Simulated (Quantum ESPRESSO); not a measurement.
# Nd L₃ ELNES/XANES of Nd2O3 (P-3m1) from DFT, part 2 of 3

What does one-electron theory with a core hole give for the Nd L₃ edge of Nd2O3 (P-3m1)?

Quantum ESPRESSO 7.5; X-ray absorption near-edge structure, plane-wave PAW LDA, one-electron final states by a Lanczos continued fraction.

So far. Step 2 (The field without a hole): The mesh shows a gap of 3.87 eV, so the hole is first treated in a charged cell, without the excited electron. Step 3 (Spectrum without a core hole, Nd atom 1): Main maxima below 30 eV (height): 4.7 eV (1.85). At an L edge the dipole rule selects empty d (and weakly s) states on the absorber, and the strong line at the onset measures the empty part of its d band.

### Step 5. The atom with a core hole

Level of this step: all-electron atom with a core hole and its PAW potential, LDA, scalar-relativistic (Quantum ESPRESSO).

The final state has one core electron fewer, so a PAW data set is made for an atom with that hole.

The input, Nd.lda-spdn-kjpaw-2pch.ld1.in:

```
&input
   title='Nd', zed=60., rel=1, iswitch=3, dft='PZ',
   config='1s2 2s2 2p5 3s2 3p6 3d10 4s2 4p6 4d10 5s2 5p6 4f3.0 5d2 6s1.5 6p0.5'
/
&inputp
   file_pseudopw='Nd.lda-spdn-kjpaw-2pch.UPF', author='',
   lpaw=.true.,
   pseudotype=3,
   lloc=-1,
   rcloc=2.0,
   which_augfun='PSQ',
   rmatch_augfun_nc=.true.,
   nlcc=.true.,
   new_core_ps=.true.,
   rcore=1.1,
   tm=.true.,
   zval=12,
   lgipaw_reconstruction=.true., use_paw_as_gipaw=.true.
/
6
5S  1  0  2.00  0.00  1.40  1.70  0.0
6S  2  0  1.50  0.00  1.40  1.70  0.0
5P  2  1  6.00  0.00  1.40  1.90  0.0
6P  3  1  0.50  0.00  1.40  1.90  0.0
5D  3  2  2.00  0.00  1.40  1.80  0.0
5D  3  2  0.00  2.00  1.40  1.80  0.0
```

The run is started by

```sh
ld1.x < Nd.lda-spdn-kjpaw-2pch.ld1.in > Nd.lda-spdn-kjpaw-2pch.ld1.out
```

The program printed:

```text
     [... banner and references ...]
PAW data will be used for GIPAW calculation
     --------------------------- All-electron run ----------------------------

     Nd
     scalar relativistic calculation

     atomic number is 60.00
     dft =PZ   lsd =0 sic =0 latt =0  beta=0.20 tr2=1.0E-14
     Exchange-correlation= PZ
                           (   1   1   0   0   0   0   0)
     mesh =1257 r(mesh) = 100.04854 a.u. xmin = -7.00 dx = 0.01250
     1 Ry =  13.60569312 eV, c = 137.03599908

     n l     nl                  e(Ry)          e(Ha)          e(eV)
     1 0     1S 1( 2.00)     -3206.2704     -1603.1352    -43623.5310
     2 0     2S 1( 2.00)      -527.3946      -263.6973     -7175.5686
     2 1     2P 1( 5.00)      -474.1439      -237.0719     -6451.0560
[...]
3 2     3D 1(10.00)       -75.9081       -37.9540     -1032.7820
[...]
4 2     4D 1(10.00)       -10.1592        -5.0796      -138.2227
[...]
final scf error:  8.4E-15 reached in  38 iterations

     Etot =  -18767.017874 Ry,   -9383.508937 Ha, -255338.286030 eV

     Ekin =   19982.276368 Ry,    9991.138184 Ha,  271872.720155 eV
     Encl =  -45525.518040 Ry,  -22762.759020 Ha, -619406.227716 eV
     Eh   =    7192.431345 Ry,    3596.215672 Ha,   97858.013688 eV
     Exc  =    -416.207547 Ry,    -208.103773 Ha,   -5662.792157 eV

     normalization and overlap integrals

     s(1S/1S) =  1.000000  <r> =   0.0236  <r2> =    0.0008  r(max) =   0.0151
     s(1S/2S) = -0.019913
     s(1S/3S) = -0.008614
     s(1S/4S) = -0.004147
[...]
s(2S/2S) =  1.000000  <r> =   0.1005  <r2> =    0.0119  r(max) =   0.0857
[...]
normalization and overlap integrals

[...]
s(3D/3D) =  1.000000  <r> =   0.2367  <r2> =    0.0659  r(max) =   0.1931
     s(3D/4D) = -0.001089
     s(3D/5D) = -0.000275
[...]
s(4S/6S) = -0.000154
[...]
s(4P/6P) = -0.000098
     s(4D/4D) =  1.000000  <r> =   0.6801  <r2> =    0.5358  r(max) =   0.6024
     s(4D/5D) = -0.000200
     s(5S/5S) =  1.000000  <r> =   1.4018  <r2> =    2.2079  r(max) =   1.2753
     s(5S/6S) = -0.000085
     s(5P/5P) =  1.000000  <r> =   1.6134  <r2> =    2.9504  r(max) =   1.4271
     s(5P/6P) = -0.000050
     s(4F/4F) =  1.000000  <r> =   0.8809  <r2> =    0.9850  r(max) =   0.6100
     s(5D/5D) =  1.000000  <r> =   2.5336  <r2> =    7.6931  r(max) =   1.9264
     s(6S/6S) =  1.000000  <r> =   3.9551  <r2> =   17.7392  r(max) =   3.3809
     s(6P/6P) =  1.000000  <r> =   5.4011  <r2> =   33.4915  r(max) =   4.4511

     ------------------------ End of All-electron run ------------------------

     ---------------------- Testing the pseudopotential ----------------------

     Nd
     scalar relativistic calculation

     atomic number is 60.00   valence charge is 12.00
     dft = SLA  PZ   NOGX NOGC   lsd =0 sic =0 latt =0  beta=0.20 tr2=1.0E-14
     mesh =1257 r(mesh) = 100.04854 xmin = -7.00 dx = 0.01250

     n l     nl             e AE (Ry)        e PS (Ry)    De AE-PS (Ry)
[...]
3 1     6P   1( 0.50)       -0.13042       -0.13042       -0.00000
     3 2     5D   1( 2.00)       -0.34301       -0.34300       -0.00002

     eps = 8.2E-17  iter =  6

     Etot =  -18767.017874 Ry,   -9383.508937 Ha, -255338.286030 eV
     Etotps =  -483.446805 Ry,    -241.723402 Ha,   -6577.628870 eV

     Ekin =     143.408474 Ry,      71.704237 Ha,    1951.171693 eV
     Encl =    -274.255085 Ry,    -137.127543 Ha,   -3731.430528 eV
     Ehrt =      63.607555 Ry,      31.803778 Ha,     865.424880 eV
     Ecxc =    -416.207749 Ry,    -208.103875 Ha,   -5662.794915 eV
     (Ecc =     -53.023801 Ry,     -26.511901 Ha,    -721.425567 eV)

     ---------------------- End of pseudopotential test ----------------------
```

The job ended after 0.91 s (1 MPI rank of AMD EPYC 9R45, shared host; peak memory 0.13 GiB).

### Step 6. Supercell with FCH, Nd atom 1

The holes are 6.7 Å apart. The excited electron is left out and a uniform background balances the charge.

The input, scf.in:

```
&control
   calculation='scf', prefix='x', pseudo_dir='../pp', outdir='tmp', tprnfor=.true.
/
&system
   ibrav=0, nat=15, ntyp=3, nbnd=64
   ecutwfc=47, ecutrho=360
   occupations='fixed'
   tot_charge=1
/
&electrons
   conv_thr=1.5e-07, electron_maxstep=120
   mixing_beta=0.5
/
ATOMIC_SPECIES
Nd0 1.0 Nd.lda-spdn-kjpaw-2pch.UPF
Nd 1.0 Nd.lda-spdn-kjpaw.UPF
O 1.0 O.lda-n-kjpaw.UPF
CELL_PARAMETERS angstrom
  5.77074349 3.33174031 0.00000000
  0.00000000 -6.66348061 0.00000000
  1.92358116 3.33174031 -6.02041543
ATOMIC_POSITIONS crystal
Nd0  0.08262002 0.58404665 0.75213994
Nd   0.41595335 0.25071331 0.75213994
Nd   0.74928669 0.91737998 0.75213994
Nd   0.58404665 0.74928669 0.24786006
Nd   0.91737998 0.41595335 0.24786006
Nd   0.25071331 0.08262002 0.24786006
O    0.00000000 0.00000000 0.00000000
O    0.33333333 0.66666667 0.00000000
O    0.66666667 0.33333333 0.00000000
O    0.21505428 0.45161239 0.35483716
O    0.54838761 0.11827905 0.35483716
O    0.88172095 0.78494572 0.35483716
O    0.45161239 0.88172095 0.64516284
O    0.78494572 0.54838761 0.64516284
O    0.11827905 0.21505428 0.64516284
K_POINTS automatic
4 4 4 0 0 0
```

The run is started by

```sh
OMP_NUM_THREADS=1 mpirun --oversubscribe --bind-to none -np 4 pw.x -nk 4 -in scf.in > scf.out
```

The program printed:

```text
     [... banner and references ...]
[banner, memory and clock lines left out]
using ibrav=0 with symmetry is DISCOURAGED, use correct ibrav instead

     G-vector sticks info

     bravais-lattice index     =            0
     lattice parameter (alat)  =      12.5922  a.u.
     unit-cell volume          =    1562.2696 (a.u.)^3
     number of atoms/cell      =           15
     number of atomic types    =            3
     number of electrons       =       120.00
     number of Kohn-Sham states=           64
     kinetic-energy cutoff     =      47.0000  Ry
     charge density cutoff     =     360.0000  Ry
     scf convergence threshold =      1.5E-07
     mixing beta               =       0.5000
     number of iterations used =            8  plain     mixing
     Exchange-correlation= SLA  PZ   NOGX NOGC
                           (   1   1   0   0   0   0   0)

     celldm(1)=  12.592153  celldm(2)=   0.000000  celldm(3)=   0.000000
     celldm(4)=   0.000000  celldm(5)=   0.000000  celldm(6)=   0.000000

     crystal axes: (cart. coord. in units of alat)
               a(1) = (   0.866025   0.500000   0.000000 )
               a(2) = (   0.000000  -1.000000   0.000000 )
               a(3) = (   0.288675   0.500000  -0.903494 )

     reciprocal axes: (cart. coord. in units 2 pi/alat)
               b(1) = (  1.154701  0.000000  0.368938 )
               b(2) = (  0.577350 -1.000000 -0.368938 )
               b(3) = (  0.000000  0.000000 -1.106814 )

     PseudoPot. #1 for Nd:     Pseudo is Projector augmented-wave + core cor, Zval = 12.0

     PseudoPot. #2 for Nd:     Pseudo is Projector augmented-wave + core cor, Zval = 11.0

     ../pp/O.lda-n-kjpaw.UPF
[...]
ethr =  5.78E-09,  avg # of iterations =  4.0

     total energy              =   -3281.48607823 Ry
     estimated scf accuracy    <       0.00000213 Ry

     iteration # 14     ecut=    47.00 Ry     beta= 0.50
     Davidson diagonalization with overlap
     ethr =  1.78E-09,  avg # of iterations =  5.0

     End of self-consistent calculation

          k = 0.0000 0.0000 0.0000 (  8557 PWs)   bands (ev):

   -31.4183 -25.5091 -25.4305 -25.3652 -25.3101 -25.3101 -11.6986 -11.6986
   -11.6898  -8.5536  -8.5117  -8.3475  -8.3475  -8.0740  -7.2080  -7.2080
    -6.7085  -6.7085  -6.5417  -6.5031  -6.5031  -6.3019  -6.2794  -6.2794
[...]
8.1792   8.4221   8.4221   8.7864   8.8910   8.8910   8.9948   9.0623
     9.0623   9.1693   9.1693   9.4854  12.9011  12.9011  13.7746  13.9461

     [... bands of 13 further k-points ...]

     highest occupied, lowest unoccupied level (ev):     9.4854   12.7853

!    total energy              =   -3281.48607909 Ry
     total all-electron energy =   -116289.879915 Ry
     estimated scf accuracy    <       0.00000009 Ry

     The total energy is the sum of the following terms:
     one-electron contribution =     -81.91695751 Ry
     hartree contribution      =     122.68467950 Ry
     xc contribution           =    -474.17698582 Ry
     ewald contribution        =    -610.38749119 Ry
     one-center paw contrib.   =   -2237.68932407 Ry

     convergence has been achieved in  14 iterations

     Forces acting on atoms (cartesian axes, Ry/au):

     atom    1 type  1   force =     0.00000000    0.00000000    0.06765041
     atom    2 type  2   force =    -0.00000000    0.00000000    0.01446870
     atom    3 type  2   force =     0.00000000   -0.00000000    0.01139081
[...]
atom   14 type  3   force =     0.05319749    0.03049246   -0.02162225
     atom   15 type  3   force =    -0.00019150   -0.06131661   -0.02162225

     Total force =     0.155980     Total SCF correction =     0.000598

     XML data file, charge density, pseudopotentials, collected wavefunctions
```

Wall time 43 s (4 MPI ranks); peak memory 0.37 GiB; 2.8 min of CPU time.

Energy with the hole: -1582204.419 eV, cores included.

### Step 7. Spectrum with FCH, Nd atom 1

The Lanczos recursion gives the spectrum without computing empty bands; each polarisation needs a run of its own on the full k mesh. xe0 is set between filled and empty states, and states below it are cut. The file of filecore holds the core orbital, taken from the hole-free data set.

The input, xspectra.in:

```
&input_xspectra
   calculation='xanes_dipole', edge='L3'
   prefix='x', outdir='tmp', xiabs=1, xe0=11.1354
   xonly_plot=.false., x_save_file='xanes.sav'
   xniter=3000, xcheck_conv=20, xerror=0.005
   xcoordcrys=.false., xepsilon(1)=1, xepsilon(2)=0, xepsilon(3)=0
/
&plot
   xnepoint=501, xemin=-10, xemax=70, terminator=.true., cut_occ_states=.true.
   xgamma=0.4
/
&pseudos
   filecore='../Nd.wfc'
/
&cut_occ
   cut_desmooth=0.1, cut_stepl=0.05, cut_stepu=0.05, cut_ierror=1e-5
/
4 4 4 0 0 0
```

xspectra_1.in, as its differences from xspectra.in of step 7:

```diff
@@ -5,3 +5,3 @@
    xniter=3000, xcheck_conv=20, xerror=0.005
-   xcoordcrys=.false., xepsilon(1)=1, xepsilon(2)=0, xepsilon(3)=0
+   xcoordcrys=.false., xepsilon(1)=0, xepsilon(2)=0, xepsilon(3)=1
 /
```

The run is started by

```sh
OMP_NUM_THREADS=1 mpirun --oversubscribe --bind-to none -np 4 xspectra.x -nk 4 -in xspectra.in > xspectra.out
```

The program printed:

```text
     [... banner and references ...]
Reading input_file

     calculation: xanes_dipole

     xepsilon  [cartesian coordinates]:   1.000000   0.000000   0.000000

     xonly_plot: FALSE
        => complete calculation: Lanczos + spectrum plot

     filecore (core-wavefunction file): ../Nd.wfc

     main plot parameters:
        cut_occ_states: TRUE
        gamma_mode:  constant
        -> using xgamma [eV]:  0.40
        xemin [eV]: -10.00
        xemax [eV]:  70.00
        xnepoint:  501
        xe0 [eV]:  11.135400 (energy zero read in input file)

     WARNING: variable ef_r is obsolete

                      Reading SCF save directory: x.save

     tmp/x.save/

     Exchange-correlation= PZ
                           (   1   1   0   0   0   0   0)

     G-vector sticks info

                           Getting the Fermi energy

     From SCF save directory:
        ehomo [eV]:    9.4854 (highest occupied level)
        elumo [eV]:   12.7853 (lowest occupied level)
        ef    [eV]:    9.4854

     -> ef (in eV) will be written in x_save_file

                           Energy zero of the spectrum

     -> ef will NOT be used as energy zero of the spectrum
       (because xe0 read in input file)

     G-vector sticks info

     bravais-lattice index     =            0
     lattice parameter (alat)  =      12.5922  a.u.
     unit-cell volume          =    1562.2696 (a.u.)^3
     number of atoms/cell      =           15
     number of atomic types    =            3
     number of electrons       =       120.00
     number of Kohn-Sham states=           64
     kinetic-energy cutoff     =      47.0000  Ry
     charge density cutoff     =     360.0000  Ry
     Exchange-correlation= PZ
                           (   1   1   0   0   0   0   0)

     celldm(1)=  12.592153  celldm(2)=   0.000000  celldm(3)=   0.000000
     celldm(4)=   0.000000  celldm(5)=   0.000000  celldm(6)=   0.000000

     crystal axes: (cart. coord. in units of alat)
               a(1) = (   0.866025   0.500000   0.000000 )
               a(2) = (   0.000000  -1.000000   0.000000 )
               a(3) = (   0.288675   0.500000  -0.903494 )

     reciprocal axes: (cart. coord. in units 2 pi/alat)
               b(1) = (  1.154701  0.000000  0.368938 )
               b(2) = (  0.577350 -1.000000 -0.368938 )
               b(3) = (  0.000000  0.000000 -1.106814 )

     PseudoPot. #1 for Nd:     Pseudo is Projector augmented-wave + core cor, Zval = 12.0

     PseudoPot. #2 for Nd:     Pseudo is Projector augmented-wave + core cor, Zval = 11.0

     ../pp/O.lda-n-kjpaw.UPF
     Pseudo is Projector augmented-wave + core cor, Zval =  6.0
     Shape of augmentation charge: PSQ
     Using radial grid of 1095 points,  4 beta functions with:
                l(1) =   0
                l(2) =   0
                l(3) =   1
                l(4) =   1
     Q(r) pseudized with 0 coefficients

     atomic species   valence    mass     pseudopotential
     Nd0              12.00     1.00000     Nd( 1.00)
     Nd               11.00     1.00000     Nd( 1.00)
     O                 6.00     1.00000     O ( 1.00)

      3 Sym. Ops. (no inversion) found

   Cartesian axes

     site n.     atom                  positions (alat units)
         1        Nd0    tau(   1) = (   0.2886751  -0.1666667  -0.6795540  )
         2        Nd     tau(   2) = (   0.5773503   0.3333333  -0.6795540  )
         3        Nd     tau(   3) = (   0.8660254  -0.1666667  -0.6795540  )
         4        Nd     tau(   4) = (   0.5773503  -0.3333333  -0.2239401  )
         5        Nd     tau(   5) = (   0.8660254   0.1666667  -0.2239401  )
         6        Nd     tau(   6) = (   0.2886751   0.1666667  -0.2239401  )
         7        O      tau(   7) = (   0.0000000   0.0000000   0.0000000  )
         8        O      tau(   8) = (   0.2886751  -0.5000000   0.0000000  )
         9        O      tau(   9) = (   0.5773503   0.0000000   0.0000000  )
        10        O      tau(  10) = (   0.2886751  -0.1666667  -0.3205933  )
[...]
k(    5) = (   0.1443376  -0.2500000  -0.0922345), wk =   0.0312500
[...]
k(   62) = (   1.2990381  -0.7500000  -0.2767035), wk =   0.0312500
        k(   63) = (   1.2990381  -0.7500000  -0.5534070), wk =   0.0312500
        k(   64) = (   1.2990381  -0.7500000  -0.8301106), wk =   0.0312500

     Dense  grid:   180129 G-vectors     FFT dimensions: (  81,  81,  81)

     Smooth grid:    68041 G-vectors     FFT dimensions: (  60,  60,  60)

     The potential is recalculated from file :
     tmp/x.save/charge-density

     Starting wfcs are  114 atomic wfcs
     Checking if some PAW data can be deallocated...

               Reading core wavefunction file for the absorbing atom

     ../Nd.wfc successfully read

                              Attributing the PAW radii
                     for the absorbing atom [units: Bohr radius]

        PAW proj 1: r_paw(l= 0)= 2.55  (1.5*r_cut)
        PAW proj 2: r_paw(l= 0)= 2.55  (1.5*r_cut)
        PAW proj 3: r_paw(l= 1)= 2.85  (1.5*r_cut)
        PAW proj 4: r_paw(l= 1)= 2.85  (1.5*r_cut)
        PAW proj 5: r_paw(l= 2)= 2.70  (1.5*r_cut)
        PAW proj 6: r_paw(l= 2)= 2.70  (1.5*r_cut)

        NB: The calculation will not necessary use all these r_paw values.
            - For a edge in the electric-dipole approximation,
              only the r_paw(l=1) values are used.
            - For a K edge in the electric-quadrupole approximation,
              only the r_paw(l=2) values are used.

            - For a L2 or L3 edge in the electric-quadrupole approximation,

              all projectors (s, p and d) are used.

                          Starting XANES calculation
                     in the electric dipole approximation
     Method of calculation based on the Lanczos recursion algorithm
        - STEP 1: Construction of a kpoint-dependent Lanczos basis,
          in which the Hamiltonian is tridiagonal (each 'iter'
          corresponds to the calculation of one more Lanczos vector)
        - STEP 2: Calculation of the cross-section as a continued fraction
          averaged over the k-points.

     ... Begin STEP 1 ...

        Radial transition matrix element(s) used in the calculation of the
        initial vector of the Lanczos basis (|tilde{phi}_abs> normalized)
l =  2    Radial matrix element proj. ( 1)=    0.00881510
l =  2    Radial matrix element proj. ( 2)=    0.01250230
l =  0    Radial matrix element proj. ( 1)=    0.00255922
l =  0    Radial matrix element proj. ( 2)=    0.00286470
NB: the    16 k-point are not all listed below because npool=  4

               Lanczos Number                 1  of            4

        |-------------------------------------------------------------
        ! k-point #     1:  ( 0.0000,  0.0000,  0.0000),  0.0312,   1
        |-------------------------------------------------------------
        |   Norm of the initial Lanczos vector: 0.68444662E-02
        |   Estimated error at iter     20:   1.00609864
        |   Estimated error at iter     40:   0.33175519
        |   Estimated error at iter     60:   0.21650937
        |   Estimated error at iter     80:   0.15284480
        |   Estimated error at iter    100:   0.14780281
[...]
!   => CONVERGED at iter    520 with error=  0.00294559
        |-------------------------------------------------------------
        ! k-point #     2:  ( 0.0000,  0.0000, -0.2767),  0.0312,   1
        |-------------------------------------------------------------
        |   Norm of the initial Lanczos vector: 0.68444431E-02
[...]
|   Estimated error at iter    540:   0.00863645
        |   Estimated error at iter    560:   0.00642127
        |   Estimated error at iter    580:   0.00801794
        !   => CONVERGED at iter    600 with error=  0.00430074
        |-------------------------------------------------------------
     [... 61 further k-points ...]
        ! k-point #    16:  ( 0.4330, -0.7500, -1.1068),  0.0312,   1
        |-------------------------------------------------------------
        |   Norm of the initial Lanczos vector: 0.68444247E-02

     Results of STEP 1 successfully written in x_save_file
     x_save_file name:
     ->  xanes.sav
     x_save_file version:  2

     ... End STEP 1 ...

     ... Begin STEP 2 ...

     The spectrum is calculated using the following parameters:
        xe0 [eV]:   11.1354
        the occupied states are elimintate from the spectrum
        xemin [eV]: -10.00
        xemax [eV]:  70.00
        xnepoint:  501
        constant broadening parameter [eV]:    0.400
        Core level energy [eV]:  -6208.
         (from electron binding energy of neutral atoms in X-ray data booklet)

     Cross-section successfully written in xanes.dat

     ... End STEP 2 ...

                                END JOB XSpectra
```

It took 5 min on 4 MPI ranks; peak memory 0.25 GiB; 20 min of CPU time.

The Nd L₃ spectrum, Nd atom 1, full core hole (charged cell) (energy from the lowest empty level; intensity scaled to a mean of 1 over the first 20 eV; folded afterwards to Lorentzian half width 1.82 eV; the points at xe0, where the cut of filled states can leave a spike, are interpolated; polarised curves are means over the symmetry-equivalent atoms):

```
E (eV)  isotropic  ε ⊥ c  ε ∥ c
  -2.0       0.70   0.70   0.72
  -1.0       1.13   1.12   1.16
   0.0       1.73   1.70   1.79
   1.0       2.11   2.07   2.19
   2.0       2.22   2.23   2.20
   3.0       2.06   2.11   1.97
   4.0       1.72   1.77   1.62
   5.0       1.34   1.38   1.27
   6.0       1.01   1.02   0.99
   7.0       0.79   0.78   0.81
   8.0       0.67   0.65   0.71
   9.0       0.61   0.60   0.65
  10.0       0.59   0.59   0.60
  11.0       0.60   0.60   0.59
  12.0       0.61   0.62   0.60
  13.0       0.63   0.63   0.62
  14.0       0.65   0.65   0.65
  15.0       0.65   0.65   0.65
  16.0       0.62   0.63   0.62
  17.0       0.61   0.62   0.60
  18.0       0.62   0.62   0.60
  19.0       0.62   0.62   0.62
  20.0       0.59   0.58   0.61
  21.0       0.57   0.55   0.59
  22.0       0.57   0.55   0.60
  23.0       0.59   0.57   0.63
  24.0       0.64   0.62   0.68
  25.0       0.68   0.66   0.71
  26.0       0.70   0.69   0.71
  27.0       0.72   0.71   0.72
  28.0       0.74   0.75   0.73
  29.0       0.76   0.77   0.75
  30.0       0.77   0.78   0.75
  31.0       0.78   0.78   0.77
  32.0       0.79   0.79   0.78
```

Main maxima below 30 eV (height): 2.0 eV (2.22) and 14.4 eV (0.65). 

[end of part 2 of 3]

[Banner, clock and machine lines of the logs are left out without a mark of their own.]

[Logs are printed without paths, hosts, clocks, repeated set-up lines and the standing remarks that a program may print on its own settings, such as how far it seeks lower states.]

[Hosts, paths, dates, database ids (printed as entryN), source tags and the programs' standing remarks are cut or masked in the printed files.]

[Lists of maxima count a maximum above −3 eV only where it reaches 4 % of the highest in the window and stands out from its surroundings by 2 % of it (1.5 % where it reaches 55 %); shoulders and weaker maxima are passed over, and of the rest the first, up to two pre-edge ones and the few strongest are named.]
